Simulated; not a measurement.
## Screening in CsSnBr3 (Pm-3m)

Aim: the electronic dielectric constant of CsSnBr3 (Pm-3m) by perturbation theory, a sum over states and the RPA step of G0W0.

Main program and level: unnamed code; linear response on PBE, plane waves, PAW.

Most raw output is cut from this account.

**1. Set-up**

It takes space group Pm-3m (No. 221, cubic). The conventional cell has a = 5.796 Å, b = 5.796 Å, c = 5.796 Å, α = 90.00°, β = 90.00°, γ = 90.00°. Cs has 12 Br at 4.10 Å nearest. Sn has 6 Br at 2.90 Å nearest. Br has 2 Sn at 2.90 Å and 4 Cs at 4.10 Å nearest. Farther neighbours and most contacts between anions are not listed.

Geometry: measured lattice cell, ions relaxed with PBE; the structure entry is the Materials Project's. The runs that relaxed it are not among those shown. Spin-orbit coupling is left out unless a step names it. The default PAW set here is soft_2. Its files were made with PBE.

**2. Response to a homogeneous field**

The response to a uniform field gives ε∞, a yardstick for the screening that GW builds on its mesh.

This step: dielectric response by perturbation theory, PBE, plane waves, PAW.

File input.yaml:

```yaml
crystal:
  lattice:
    - [5.7956, 0.0, 0.0]
    - [0.0, 5.7956, 0.0]
    - [0.0, 0.0, 5.7956]
  atoms:
    - { symbol: Cs, position: [0.0, 0.0, 0.0] }
    - { symbol: Sn, position: [0.5, 0.5, 0.5] }
    - { symbol: Br, position: [0.5, 0.0, 0.5] }
    - { symbol: Br, position: [0.5, 0.5, 0.0] }
    - { symbol: Br, position: [0.0, 0.5, 0.5] }
kpoints:
  mp_grid: { grid: [4, 4, 4] }
hamiltonian:
  xc: pbe
scf:
  occupations: { method: fixed }
dielectric: {}
```

Command:

```sh
dft run input.yaml --threads 3 --pin off --max-ram 92160MiB --backend cuda --events-out ev --progress --plain --runs-dir out --devices 1 --max-vram 13GiB  # rebuilt from the run's record
```

Elapsed: 23 s, on 1 × NVIDIA H100 80GB HBM3 (shared by 6 runs) with 3 threads of AMD EPYC 7R13 (Zen 3), shared host; peak memory 1.5 GiB.

This step gave:

* stated error of ε∞: 0.035

One over ε∞ averages 0.14, under the quarter of exact exchange in PBE0, which by this rule of thumb may open the gap too far.

High-frequency dielectric tensor:

```
7.37 0.00 0.00
0.00 7.37 0.00
0.00 0.00 7.37
```

Born effective charge (e), principal values of the symmetric part by kind of site:

```
atom  atoms with these values    low  middle   high   mean
 Cs1                        1   1.33    1.33   1.33   1.33
 Sn2                        1   5.06    5.06   5.06   5.06
 Br3                        3  -5.22   -0.59  -0.59  -2.13
```

In full for Cs1:

```
1.33 0.00 0.00
0.00 1.33 0.00
0.00 0.00 1.33
```

**3. Independent-particle spectrum**

The independent-particle spectrum shows where the oscillator strength lies, before excitons and local fields.

This step: independent-particle optics on PBE, plane waves, PAW.

Changes to input.yaml since step 2:

```diff
@@ -17,2 +17,4 @@
   occupations: { method: fixed }
-dielectric: {}
+  n_extra_bands: 133
+output:
+  optics: { e_range: [0, 25], de: 0.1, sigma: 0.2 }
```

Run time: 73 s. Hardware: 1 × NVIDIA H100 80GB HBM3 (shared by 6 runs) with 3 threads; peak memory 1.6 GiB; 3 min of CPU time.

This step gave:

```yaml
eps_infinity_without_local_fields_xx_yy_zz: 7.961, 7.961, 7.961
electrons_in_the_f_sum_xx_yy_zz: 42.51, 42.51, 42.51
bands_in_the_explicit_sum_the_static_value_is_completed_to_all_bands: 155
```

The sum gives ε∞ = 7.96 without local fields.

The ε₂, xx=yy=zz has structure finer than the step of the table below, so its rows give means over 1 eV, whole bins alone (the curve runs from 0 to 25 eV). Peaks (eV: height): 2.1: 5.75, 4.4: 3.68, 7.3: 4.39, 9.8: 3.31, 13.6: 2.93.

Independent particles, no local fields, Gaussian width 0.2 eV. The ε₂, xx=yy=zz by photon energy; means over each step:

```
photon energy (eV)  ε₂, xx=yy=zz
                 1          2.26
                 2          4.92
                 3          4.62
                 4          3.21
                 5          2.66
                 6          2.18
                 7          3.47
                 8          2.90
                 9          2.21
                10          2.88
                11          1.82
                12          1.57
                13          2.12
                14          2.63
                15          1.20
                16         0.964
                17         0.699
                18         0.514
                19         0.445
                20         0.363
                21         0.311
                22         0.267
                23         0.232
                24         0.213
```

Independent particles, no local fields, Gaussian width 0.2 eV. The loss function, xx=yy=zz by photon energy; read off at these points:

```
photon energy (eV)  loss function, xx=yy=zz
              0.00                        0
              0.50                   0.0156
              1.00                   0.0339
              1.50                   0.0467
              2.00                   0.0776
              2.50                    0.121
              3.00                    0.142
              3.50                    0.207
              4.00                    0.181
              4.50                    0.212
              5.00                    0.262
              5.50                    0.231
              6.00                    0.219
              6.50                    0.171
              7.00                    0.156
              7.50                    0.244
              8.00                    0.325
              8.50                    0.418
              9.00                    0.302
              9.50                    0.262
             10.00                    0.323
             10.50                    0.493
             11.00                    0.527
             11.50                    0.469
             12.00                    0.607
             12.10                    0.633
             12.50                    0.453
             13.00                    0.305
             13.50                    0.327
             14.00                    0.412
             14.50                    0.367
             15.00                    0.667
             15.40                     1.03
             15.50                    0.999
             16.00                    0.852
             16.50                     1.28
             17.00                     1.40
             17.50                     1.58
             18.00                     2.02
             18.50                     2.10
             19.00                     1.82
             19.50                     1.96
             19.70                     1.98
             20.00                     1.92
             20.50                     1.62
             21.00                     1.50
             21.50                     1.31
             21.80                     1.43
             22.00                     1.31
             22.50                    0.950
             23.00                    0.752
             23.50                    0.892
             24.00                    0.725
             24.50                    0.635
             25.00                    0.556
```

**4. RPA screening from the G0W0 run**

Now the one-shot GW correction: screening in the RPA, then the self-energy of the levels asked for.

This step: G0W0 on PBE, plane waves, PAW.

Changes to input.yaml since step 3:

```diff
@@ -17,4 +17,7 @@
   occupations: { method: fixed }
-  n_extra_bands: 133
-output:
-  optics: { e_range: [0, 25], de: 0.1, sigma: 0.2 }
+gw:
+  n_empty_bands: 979
+  ecut_chi: 170.0
+  qp_bands: [v2, c2]
+  qp_kpoints: band_edges
+  screening: { model: contour_deformation }
```

Wall time 52 s (1 × NVIDIA H100 80GB HBM3 (shared by 6 runs) with 3 threads); peak memory 3.7 GiB.

This step gave:

- bands summed: 1001
- RPA ε∞ on this mesh (eigenvalues): 45.42, 45.42, 45.42
- plane waves in the screening matrix: 949
- G0W0 gap on the mesh: 0.9437 eV
- k of the valence top: -0.5, -0.5, -0.5
- k of the conduction bottom: -0.5, -0.5, -0.5
- starting gap on the mesh: 0.3772 eV
- least direct G0W0 gap on the computed points: 0.9437 eV

The gap on the mesh goes from 0.38 eV to 0.94 eV, a correction of +0.57 eV. Between the two edge states, bare exchange in place of the xc potential would open the gap by 4.23 eV, and correlation takes back 3.66 eV.

Mean over the mesh in bins of 0.25 1/Å. Static inverse dielectric function, diagonal against length of q+G:

length of q+G (Å⁻¹), static inverse dielectric function, diagonal and a bar from the least value:
```
     0.27      0.270 
     0.52      0.340 ###
     0.78      0.420 ######
     1.02      0.491 #########
     1.25      0.549 ############
     1.49      0.611 ##############
     1.74      0.671 #################
     2.00      0.726 ###################
     2.25      0.772 #####################
     2.50      0.810 ######################
     2.75      0.840 ########################
     3.00      0.864 #########################
     3.26      0.886 ##########################
     3.51      0.904 ##########################
     3.75      0.919 ###########################
     4.00      0.933 ############################
     4.25      0.944 ############################
     4.50      0.954 ############################
     4.75      0.962 #############################
     5.00      0.968 #############################
     5.25      0.974 #############################
     5.50      0.979 #############################
     5.75      0.983 ##############################
     6.01      0.986 ##############################
     6.26      0.989 ##############################
     6.51      0.991 ##############################
     6.65      0.992 ##############################
```

**5. The values together**

Times are wall times on 1 × NVIDIA H100 80GB HBM3 (shared by 6 runs) with 3 threads of AMD EPYC 7R13 (Zen 3), shared host, good to a factor of about two.

```
                                          method                            mesh  ε∞, low  middle   high   mean  time
perturbation theory (local fields and xc kernel)  4×4×4 (response on 512 points)     7.37    7.37   7.37   7.37  23 s
               sum over states (no local fields)                           4×4×4     7.96    7.96   7.96   7.96  73 s
           RPA with local fields, on the GW mesh                           4×4×4    45.42   45.42  45.42  45.42  52 s
```

**6. Outcome**

```json
{
  "perturbation theory (local fields and xc kernel)": "7.37, 7.37, 7.37",
  "sum over states (no local fields)": "7.96, 7.96, 7.96",
  "RPA with local fields, on the GW mesh": "45.42, 45.42, 45.42"
}
```

What this shows: Mean Born effective charge: Cs1 1.33, Sn2 5.06, Br3 -2.13 e. The most distinct maxima of the ε₂, xx=yy=zz lie at 2.1, 4.4, 7.3, 9.8 and 13.6 eV, the highest at 2.1 eV. Distinct peaks of the loss function, xx=yy=zz stand at 12.1 and 18.5 eV; the one at 18.5 eV is strongest. The sum without local fields gives 7.96 in the mean against 7.37 by perturbation theory; local fields lower ε∞ and the xc kernel gives part of it back, though the sum also carries the error of its own mesh. The RPA values on the 4×4×4 mesh average 6.16 times those of perturbation theory (means 45.42 and 7.37). Without the xc kernel RPA should lie a little lower; it lies higher here. Perturbation theory sums its response on a denser mesh of its own, so the coarser sum of the GW run is the likely cause. PBE usually puts the gap too low, which tends to raise ε∞. Ions are clamped, so the lattice part of the static constant is not in these numbers.

[Paths, hosts, dates, memory and timing lines, banners, echoed tables and standing remarks are left out of the program output.]

[Logs are printed without paths, hosts, clocks, repeated set-up lines and the standing remarks that a program may print on its own settings, such as how far it seeks lower states.]

[Runs of the session that timed out or met a known fault of the program may be left out.]

[Cells called generated may have been cut or substituted from an entry of the Crystallography Open Database or the Materials Project.]

[Hosts, paths, dates, database ids (printed as entryN), source tags and the programs' standing remarks are cut or masked in the printed files.]
